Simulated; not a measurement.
# The BaO/AgBr superlattice along [001]: levels across the interface, part 2 of 3

Wanted: how the levels line up in the BaO/AgBr superlattice along [001]. Spin–orbit coupling is left out of the bands throughout.

DFT, LDA, plane-wave PAW, default files, scalar-relativistic.

So far: The starting structure; Relaxing the atoms.

## 3. Bands by layer

The main run: states along the in-plane path, weighed by the side they lie on, with the projected DOS and the planar potential.

The input, input.yaml:

```yaml
crystal:
  lattice:
    - [4.059005056, 0.0, 0.0]
    - [0.0, 4.059005056, 0.0]
    - [0.0, 0.0, 21.5578197312]
  atoms:
    - { symbol: Ba, position: [0.0, 0.0, -0.0030659866] }
    - { symbol: O, position: [0.5, 0.5, -0.0006487322] }
    - { symbol: Ba, position: [0.5, 0.5, 0.1180483723] }
    - { symbol: O, position: [0.0, 0.0, 0.1177036714] }
    - { symbol: Ba, position: [0.0, 0.0, 0.2395702975] }
    - { symbol: O, position: [0.5, 0.5, 0.2399995833] }
    - { symbol: Ba, position: [0.5, 0.5, 0.3606908879] }
    - { symbol: O, position: [0.0, 0.0, 0.3583151766] }
    - { symbol: Ag, position: [0.0, 0.0, 0.4628790966], spin: 0.6 }
    - { symbol: Br, position: [0.5, 0.5, 0.5000467308] }
    - { symbol: Ag, position: [0.5, 0.5, 0.6247194448], spin: 0.6 }
    - { symbol: Br, position: [0.0, 0.0, 0.6096559021] }
    - { symbol: Ag, position: [0.0, 0.0, 0.7330076039], spin: 0.6 }
    - { symbol: Br, position: [0.5, 0.5, 0.7481467046] }
    - { symbol: Ag, position: [0.5, 0.5, 0.8947009683], spin: 0.6 }
    - { symbol: Br, position: [0.0, 0.0, 0.85763048] }
magnetization:
  spin_polarized: true
kpoints:
  mp_grid: { grid: [6, 6, 2] }
scf:
  occupations: { method: fermi_dirac, width: 0.02 }
  n_extra_bands: 18
hamiltonian:
  xc: lda
  pseudopotentials: { kind: paw }
output:
  forces: true
  stress: true
  write_potential: true
  volumetric_format: []
  efg: { contact_densities: true }
  dos:
    projected: true
    de: 0.05
    e_range: [-30, 12]
    nscf_kmesh: { grid: [10, 10, 2] }
    method: { smearing: { sigma: 0.1, scheme: gaussian } }
  eigenstates:
    kpoints:
      - [0.5, 0.5, 0.0]
      - [0.46428571, 0.46428571, 0.0]
      - [0.42857143, 0.42857143, 0.0]
      - [0.39285714, 0.39285714, 0.0]
      - [0.35714286, 0.35714286, 0.0]
      - [0.32142857, 0.32142857, 0.0]
      # [... 26 more points ...]
      - [0.5, 0.4, 0.0]
      - [0.5, 0.45, 0.0]
    e_range: [-8.0, 6.0]
    unfold:
      supercell_matrix: [[1, 0, 0], [0, 1, 0], [0, 0, 1]]
      layers: { axis: 3, edges: [0.06067, 0.18067, 0.55201, 0.67201] }
```

Started as:

```console
$ dft run input.yaml --threads 4 --pin off --max-ram 10240MiB --backend cpu --events-out ev --progress --plain --runs-dir out
```

Numbers of over 12 decimals in the logs are rounded to 6 here.

What it wrote:

```text
[...]
Ag, Ba: output.efg is read without spin–orbit coupling, which moves field gradients at and beside such atoms by some per cent and up to a factor of two; PAW files take it under magnetization.noncollinear and magnetization.spin_orbit
[...]
Crystal: 16 atoms, lattice volume = 355.176 Å³
Basis set: ecut = 420 eV, 6969 PW (Γ)
Bands: 102, of which v1, the nominal top of the filled ones, is band 84 counted from 1 (83 counted from 0)
Symmetry: 8 space group operations
[...]
k-points: 20 of 72
[...]
Starting moments: Σ|m| = 2.4 μB on 4 of 16 sites
[...]
SCF iter   1: F=—  HF=-65977.011418 eV  |F-HF|=—  |Δ(HF+E_count)|=         —  Δρ=5.88e-2 (↑5.88e-2 ↓4.22e-2)  dr2=9.37e2  dr2_m=6.42e-1  M=0.771 μB ∫|m|=0.859 μB  β_m=0.30  ethr=3.10e-3  ⟨swp⟩=11.6  Hψ=23387  notcnv=0  defer=39
[...]
SCF iter  24: F=-65959.646698 eV  HF=-65959.646698 eV  |F-HF|=8.72e-9  |Δ(HF+E_count)|=   1.07e-8  Δρ=7.91e-7 (↑7.91e-7 ↓7.74e-7)  dr2=1.49e-8  dr2_m=7.94e-12  M=0.000 μB ∫|m|=0.000 μB  ethr=4.16e-11  ⟨swp⟩=6.7  Hψ=27364  notcnv=0
SCF 1 converged in 24 iterations: F = -65959.646698 eV  dr2 = 1.49e-8
[...]
NSCF: frozen V_eff on 42 k-points
[...]
SCF converged after 24 iterations
an eigenvalue changed by more than its tolerance at an iteration that met the thresholds in force, so the SCF went on 1 time: the last check found none over its tolerance
Magnetization: 0.0000 μB (84.0000 up, 84.0000 down)
Absolute magnetization: 0.0000 μB (∫|ρ↑−ρ↓|, with the PAW one-centre terms)
[...]
Per-site moments (μB) at R_I (Å): [(5.786796570289798e-9, 1.073956), (-2.652932538203269e-8, 0.930613), (-3.962444812009547e-9, 1.055526), (5.034468554994073e-8, 1.073956), (-3.827689309229386e-9, 1.055951), (4.8034406745567965e-8, 1.073260), (6.1000267829508285e-9, 1.073260), (-3.017358058746619e-8, 0.929845), (3.491360728750689e-8, 0.929845), (-1.3962690349126048e-7, 1.108665), (3.555686192703378e-8, 1.097589), (-1.318532448595968e-7, 1.096917), (3.629460470439336e-8, 1.096917), (-1.371476001026199e-7, 1.097589), (3.6761164841712634e-8, 0.930613), (-1.4259594335207308e-7, 1.108221)]
Free energy (F): -65959.646698 eV
[...]
Internal energy: -65959.646698 eV  (E = F + TS)
E sigma→0 (E₀):  -65959.646698 eV
Fermi energy:    9.232757 eV
[...]
--- Forces (eV/Å), atoms counted from 1 ---
  atom   1  Ba    -0.00000000     0.00000000     0.01279523
  atom   2  O      0.00000000     0.00000000    -0.00705070
  atom   3  Ba    -0.00000000     0.00000000     0.00708004
  atom   4  O      0.00000000     0.00000000    -0.00633940
  atom   5  Ba    -0.00000000     0.00000000     0.00101801
  atom   6  O      0.00000000     0.00000000    -0.00261867
  atom   7  Ba     0.00000000     0.00000000    -0.00691785
  atom   8  O      0.00000000     0.00000000     0.00087894
  atom   9  Ag     0.00000000     0.00000000     0.00059644
  atom  10  Br    -0.00000000     0.00000000     0.01057650
  atom  11  Ag     0.00000000     0.00000000    -0.00079831
  atom  12  Br     0.00000000     0.00000000     0.00204936
  atom  13  Ag     0.00000000     0.00000000     0.00061263
  atom  14  Br    -0.00000000     0.00000000    -0.00452591
  atom  15  Ag    -0.00000000     0.00000000     0.00250627
  atom  16  Br    -0.00000000     0.00000000    -0.00979328
  max |Σ_I F_I| component: 6.93e-5 eV/Å
--- Stress (GPa, compression-positive) ---
       -5.060530       0.000000      -0.000000
        0.000000      -5.060530       0.000000
       -0.000000       0.000000       0.001869
  P = ⅓ Tr σ = -3.3731 GPa (-33.731 kbar)
--- PAW observables at the nuclei: V_zz in 10²¹ V/m², potentials from the cell's mean, atoms counted from 1 ---
  atom   1  Ba V_zz =   -10.439719   η = 0.0000   by run symmetry: allowed
            electrostatic potential = -9625.035571 V   contact ρ = 2057496.766084 e/Å³   contact ρ_s (e/Å³): all electrons +0.000001, valence +0.000000
  atom   2  O  V_zz =    +3.896230   η = 0.0000   by run symmetry: allowed
[...]
atom   3  Ba V_zz =   -13.014316   η = 0.0000   by run symmetry: allowed
[...]
atom   4  O  V_zz =    -3.176023   η = 0.0000   by run symmetry: allowed
[...]
atom   5  Ba V_zz =   -13.031839   η = 0.0000   by run symmetry: allowed
[...]
atom   6  O  V_zz =    -3.174089   η = 0.0000   by run symmetry: allowed
[...]
atom   7  Ba V_zz =   -10.461160   η = 0.0000   by run symmetry: allowed
[...]
atom   8  O  V_zz =    +3.912659   η = 0.0000   by run symmetry: allowed
[...]
atom   9  Ag V_zz =    -6.282479   η = 0.0000   by run symmetry: allowed
[...]
atom  10  Br V_zz =    -4.725296   η = 0.0000   by run symmetry: allowed
[...]
atom  11  Ag V_zz =    -3.493858   η = 0.0000   by run symmetry: allowed
[...]
atom  12  Br V_zz =    +6.057064   η = 0.0000   by run symmetry: allowed
[...]
atom  13  Ag V_zz =    -3.524763   η = 0.0000   by run symmetry: allowed
[...]
atom  14  Br V_zz =    +6.122799   η = 0.0000   by run symmetry: allowed
[...]
atom  15  Ag V_zz =    -6.260574   η = 0.0000   by run symmetry: allowed
[...]
atom  16  Br V_zz =    -4.729399   η = 0.0000   by run symmetry: allowed
[...]
--- Band table (eV; the first three rows and the last of 40) ---
  k-point 0 ↑: bands = [... 80 lower, 7.4051, 7.5401, 7.5401, 7.7231, 9.5675, 9.5775, 10.2246, 10.2720, ... 14 higher]
  k-point 1 ↑: bands = [... 80 lower, 7.4114, 7.5402, 7.5402, 7.7249, 9.5675, 9.6711, 10.1849, 10.2246, ... 14 higher]
  k-point 2 ↑: bands = [... 80 lower, 7.5863, 7.9067, 7.9309, 8.4079, 10.1505, 10.3291, 10.6977, 10.7472, ... 14 higher]
  k-point 19 ↓: bands = [... 80 lower, 7.3068, 7.3068, 7.4673, 7.4675, 10.3104, 10.3104, 10.5904, 10.5920, ... 14 higher]
```

Run time: 3.2 min. Hardware: 4 threads of Intel Xeon Platinum 8488C (Sapphire Rapids), shared host; peak memory 2.3 GiB; 12 min of CPU time.

Reading the cycles: dr2 is the Hartree energy of the density residual (eV), the measure of convergence; HF is the Harris–Foulkes estimate of the energy, which meets the free energy F at convergence.

This step gave:

```
gap on the k-mesh                              : 0.6916 eV
zero of energy                                 : valence-band maximum
share of occupied states in no projected shell : 0.0139 of the occupied states in the window
```

A(k,E), total, spin up over k along the path and E. Zero: valence-band maximum.

Ten even steps from '0' (0.0 eV⁻¹) to '9' (20.7 eV⁻¹), each cell a mean:
```
22332123211111111111113334311022222
11113001222122222222222232122221111
11111332121110100112222222222111111
00111122332232223312112323321111100
21111112002211111221232222212111112
11101211220122222101210000011110111
11221000012100000121000000000112211
11100000000111111100000000000000111
00000000000001110000000000000000000
00000001000000000000012222100000000
00001110011100000011211000122110000
11211121121222222221122222221222211
99876666666778897644322222233457999
55678777778765456788877777778986665
66433333333467766443344555443434556
55566556665766666776644333445655555
22333344454322122334566677655544322
44433332222111111122111111211223334
00000000000000000000111111111000000
00000000000000000000000000000000000
00000000000000000000000000000000000
00000000000000000000000000000000000
```
Columns: k along the path (Å⁻¹) from 0 to 2.64; rows upwards: E (eV) from -7.34 to 5.69.

A(k,E), total, spin dn over k along the path and E. Zero: valence-band maximum.

Ten even steps from '0' (0.0 eV⁻¹) to '9' (20.7 eV⁻¹), each cell a mean:
```
22332123211111111111113334311022222
11113001222122222222222232122221111
11111332121110100112222222222111111
00111122332232223312112323321111100
21111112002211111221232222212111112
11101211220122222101210000011110111
11221000012100000121000000000112211
11100000000111111100000000000000111
00000000000001110000000000000000000
00000001000000000000012222100000000
00001110011100000011211000122110000
11211121121222222221122222221222211
99876666666778897644322222233457999
55678777778765456788877777778986665
66433333333467766443344555443434556
55566556665766666776644333445655555
22333344454322122334566677655544322
44433332222111111122111111211223334
00000000000000000000111111111000000
00000000000000000000000000000000000
00000000000000000000000000000000000
00000000000000000000000000000000000
```
Columns: k along the path (Å⁻¹) from 0 to 2.64; rows upwards: E (eV) from -7.34 to 5.69.

A(k,E), BaO middle over k along the path and E. Zero: valence-band maximum.

Ten even steps from '0' (0.0 eV⁻¹) to '9' (7.9 eV⁻¹), each cell a mean:
```
11232223111211211110123323200032111
23223000221112221122212221112322222
00011321122100000012321111121110000
00000122211243334321001322210000000
00000012002101110111232112211000000
00000100221121211000200000012000000
00111110011000000001000000000221000
11100000001100000110000000000000111
00000000000011111000000000000000000
00000000000000000000000000000000000
00000000000000000000000000000000000
00000000000000000000000000000000000
99865666556668896422211111122247999
11244321235532223677543223447874211
00000123320000000001345777431000000
00000000000000000000000000000000000
00000000000000000000000000000000000
00000000000000000000000000000000000
00000000000000000000000000000000000
00000000000000000000000000000000000
00000000000000000000000000000000000
00000000000000000000000000000000000
```
Columns: k along the path (Å⁻¹) from 0 to 2.64; rows upwards: E (eV) from -7.34 to 5.69.

A(k,E), AgBr middle over k along the path and E. Zero: valence-band maximum.

Ten even steps from '0' (0.0 eV⁻¹) to '9' (9.9 eV⁻¹), each cell a mean:
```
00000000000000000000000112211000000
00000000000000000000001000010000000
00000011100000000000011111111000000
00011100110000000001110000000111000
21100000001110001120000000000000112
00000000000001110000000000000000000
00000000000000000000000000000000000
00000000000000000000000000000000000
00000000000000000000000000000000000
00000001100000000000123344210000000
00001211011210000123331111333210000
11211111111223433321000000001233211
44333332223322222211111111121112444
67778777766654445555666666555666776
44322221223589998443221111122323334
54443333434521112554321111211333445
01223333332111111113454555554443210
32322221111111111111111111111112223
00000000000000000000011111111000000
00000000000000000000000000000000000
00000000000000000000000000000000000
00000000000000000000000000000000000
```
Columns: k along the path (Å⁻¹) from 0 to 2.64; rows upwards: E (eV) from -7.34 to 5.69.

Peaks of A(k,E) at the labelled points: for each region the eleven nearest the zero at most, each over 6 % of that point's highest, less those above the energy where the solved bands run out; weight and spread sum the levels within three half widths or 0.3 eV, so near peaks share levels. Peaks of the spectral function, the first 40 of 99 rows:

```csv
point,weight on,E (eV),A (1/eV),weight near the peak,rms spread of levels (eV)
M,total,-3.02,40.71,12,0.105
M,total,-2.66,52.71,8,0.007
M,total,-2.32,54.04,12,0.136
M,total,-2.02,30.96,18,0.238
M,total,-1.72,70.13,24,0.082
M,total,-1.62,70.27,28,0.123
M,total,-1.4,31.66,16,0.092
M,total,1.44,26.57,8,0.128
M,total,1.7,26.36,8,0.128
M,total,2.7,25.58,4,0
M,total,3.22,25.07,4,0.001
M,BaO middle,-2.66,0.948,0.125,0.003
M,BaO middle,-2.32,2.323,0.815,0.142
M,BaO middle,-2.02,4.169,3.298,0.099
M,BaO middle,-1.8,14.95,5.191,0.134
M,BaO middle,-1.64,9.217,4.913,0.116
M,BaO middle,-1.58,10.09,4.913,0.116
M,BaO middle,1.44,8.171,1.307,0.037
M,BaO middle,2.7,3.051,0.48,0
M,BaO middle,4.02,3.888,0.602,0
M,BaO middle,4.76,9.048,1.445,0
M,BaO middle,5.18,3.411,1.086,0.108
M,AgBr middle,-3.66,10.45,3.315,0.137
M,AgBr middle,-3.4,10.87,3.655,0.158
M,AgBr middle,-3.22,3.525,2.661,0.172
M,AgBr middle,-2.98,4.409,0.922,0.119
M,AgBr middle,-2.66,13.65,2.121,0.006
M,AgBr middle,-2.32,21.44,3.603,0.079
M,AgBr middle,-2.02,2.97,2.432,0.098
M,AgBr middle,-1.72,13.43,2.466,0.035
M,AgBr middle,-1.4,8.464,1.852,0.109
M,AgBr middle,1.7,2.542,0.404,0.029
M,AgBr middle,3.22,8.079,1.303,0.001
Γ,total,-2.24,40.28,14,0.182
Γ,total,-1.98,37.52,20,0.189
Γ,total,-1.9,41,22,0.13
Γ,total,-1.76,51.66,26,0.155
Γ,total,-1.64,57.23,22,0.127
Γ,total,-1.48,25.68,22,0.152
Γ,total,-1.34,30.78,14,0.163
```

The DOS has structure finer than the step of the table below, so its rows give means over 1 eV, whole bins alone (the curve runs from -28.7 to 5.18 eV). Peaks (eV: height): total -26.8: 29.3, -11.9: 30.6, -3.5: 29.2, -2.3: 43.8; Ag 4d -3.5: 20.0, -2.3: 21.9, -1.6: 5.66; Ba 5p -11.8: 28.8; Br 4p -4.8: 7.32, -4.2: 8.21, -3.3: 5.44, -1.2: 5.53; O 2p -3.5: 4.20, -2.2: 18.9.

* holds the states left over by the projection beside any projected weight of its own, shared among the starred shells. DOS against E, zero at the valence-band maximum; means over each step; 7 of 13 lines; values in states/eV/cell:

```csv
E (eV),total,Ag 4d,Ba 5p,Br 4p,O 2p,Ag 5s,Ag 5p*
-28,0,0,0,0,0,0,0
-27,7.98,0.00182,0.00220,0.0127,0.0617,0.0195,4.0e-5
-26,0.0181,0,0,2.3e-5,1.3e-4,5.4e-5,0
-25,0,0,0,0,0,0,0
-24,0,0,0,0,0,0,0
-23,0,0,0,0,0,0,0
-22,0,0,0,0,0,0,0
-21,0,0,0,0,0,0,0
-20,0,0,0,0,0,0,0
-19,0,0,0,0,0,0,0
-18,0,0,0,0,0,0,0
-17,5.26,0.0276,0.467,0.00109,0.00288,0.0560,9.4e-4
-16,2.79,0.00464,0.183,0.00121,0.00153,0.0159,1.7e-4
-15,6.28,0.0777,0.116,0.0167,0.00198,0.356,0.00207
-14,1.67,0.0376,0.00171,0.00429,4.9e-5,0.0415,5.9e-4
-13,1.61,0.00179,1.47,0.00366,0.0882,0.00119,4.7e-5
-12,20.7,0.0257,19.3,0.0815,0.441,0.0153,0.00910
-11,1.67,0.00269,1.51,0.0141,0.0261,0.00116,0.00118
-10,0,0,0,0,0,0,0
-9,0,0,0,0,0,0,0
-8,0,0,0,0,0,0,0
-7,0,0,0,0,0,0,0
-6,0.0112,0.00163,0,0.00700,1.3e-4,0.00229,2.3e-5
-5,7.05,1.64,0,4.33,0.110,0.801,0.0246
-4,20.7,11.0,0,6.12,2.55,0.379,0.120
-3,20.4,12.2,0,3.09,3.93,0.222,0.211
-2,28.5,10.4,0,3.20,12.7,0.315,0.491
-1,8.15,2.98,0,3.26,1.46,0.140,0.0971
0,3.22,1.26,0,1.79,0.0682,0.0168,0.0224
1,0.598,0.00716,0,0.0230,0.0320,0.107,0.182
2,3.97,0.0399,0,0.223,0.219,0.949,1.11
3,8.75,0.0774,0,0.565,0.524,1.81,2.41
4,9.11,0.0385,0,0.490,0.363,1.40,2.57
```

This run's widths, added to any smearing of the DOS itself: Gaussian 0.35 eV, Lorentzian 0.2 eV plus 0.08 an eV of depth. Intensity against binding energy, zero at the valence-band maximum; values in % of the maximum within 13 eV:

```csv
binding energy (eV),21.2 eV,100 eV,250 eV,1486.7 eV,5414.7 eV
-1,1.89,1.39,1.81,2.09,1.76
0,15.0,6.07,12.2,15.6,12.7
1,32.7,20.3,26.8,30.9,24.0
2,90.7,94.9,79.0,72.1,48.2
3,63.1,45.2,72.3,81.1,53.1
4,63.2,33.8,64.7,77.7,55.6
5,27.4,9.80,20.7,27.8,25.1
6,4.73,2.45,4.31,5.65,5.54
7,1.84,1.41,2.16,2.96,3.63
8,1.03,1.22,1.69,2.58,4.02
9,0.674,1.43,1.83,3.21,5.98
10,0.477,2.38,2.93,5.88,12.2
11,-,7.17,8.75,19.4,42.3
12,-,16.0,19.3,44.4,97.8
13,-,7.03,8.19,17.3,38.1
14,-,6.01,6.88,11.8,26.6
15,-,9.27,10.2,15.0,33.7
16,-,14.4,13.4,12.0,20.4
17,-,15.2,13.6,9.85,13.6
18,-,5.03,4.62,3.77,5.84
19,-,2.18,2.07,1.97,3.46
20,-,1.26,1.25,1.36,2.64
21,-,0.884,0.913,1.13,2.42
22,-,0.722,0.784,1.11,2.59
23,-,0.696,0.799,1.28,3.27
24,-,0.828,1.01,1.79,4.94
25,-,1.29,1.65,3.18,9.20
26,-,2.58,3.37,6.79,20.1
27,-,3.43,4.51,9.19,27.4
28,-,1.83,2.39,4.81,14.2
```

Maxima picked by a test of local sharpness, so broad peaks and shoulders can be missing; peaks within 0.45 eV of a curve's cut are left out. Valence peaks, by row:

```csv
photon energy (eV),binding energy (eV),height (% of the maximum within 13 eV),main shell,its share (%)
21.2,3.593,68.74,Ag 4d,49.09
21.2,2.243,100,O 2p,47.14
21.2,0.343,24.08,Br 4p,60.68
100,16.54,18.62,O 2s,90.58
100,11.89,16.25,Ba 5p,69.91
100,3.543,41.19,O 2p,51.66
100,2.193,100,O 2p,80.75
250,26.79,4.652,Ba 5s,94.17
250,16.54,16.75,O 2s,86.35
250,11.84,19.76,Ba 5p,81.17
250,3.493,78.63,Ag 4d,82.58
250,2.343,100,Ag 4d,72.15
250,0.343,19.4,Ag 4d,69.05
1487,26.79,9.476,Ba 5s,96.94
1487,16.44,12.45,O 2s,60.46
1487,14.79,15.12,Br 4s,69.1
1487,11.89,45.4,Ba 5p,93.71
1487,3.493,91.92,Ag 4d,85.3
1487,2.393,100,Ag 4d,87.95
1487,0.343,25.01,Ag 4d,64.69
5415,26.79,28.27,Ba 5s,98.16
5415,14.74,34.48,Br 4s,76.7
5415,11.89,100,Ba 5p,95.76
5415,3.543,61.46,Ag 4d,71.46
5415,2.393,63.91,Ag 4d,77.44
5415,0.343,20.35,Br 4p,49.95
```

The planar mean, electrostatic potential oscillates, so the rows of the table below give means over windows of 2.73 Å about each position, cut where the curve ends. Its maxima inside the range that stand out by 2 % of the span (Å: eV): 1.3: 0.318, 3.9: 0.323, 6.5: 0.349, 9.1: 0.414, 11.9: 3.89, 14.7: 3.42, 17.4: 3.86, 20.3: 0.475. Its minima: 2.6: -10.5, 5.2: -10.6, 7.8: -10.5, 10.5: -9.20, 13.2: -11.4, 16.0: -11.4, 18.7: -9.19.

From the valence-band maximum. Planar mean, electrostatic potential against z; means over each step:

z (Å), planar mean, electrostatic potential (eV) and a bar from the least value:
```
     1.36       -4.9 
     4.09       -4.8 ##
     6.82       -4.8 ##
     9.55       -4.1 ##########
    12.28       -3.1 ########################
    15.01       -3.3 #####################
    17.74       -2.6 ##############################
    20.47       -3.4 ###################
```

(Continued in part 3 of 3.)

[Logs are printed without paths, hosts, clocks, repeated set-up lines and the standing remarks that a program may print on its own settings, such as how far it seeks lower states.]

[Hosts, paths, dates, database ids (printed as entryN), source tags and the programs' standing remarks are cut or masked in the printed files.]

[Maps of the electrostatic potential energy from the program leave out the sawtooth potential of an applied field or a dipole correction, so their vacuum need not be flat; work functions include it.]
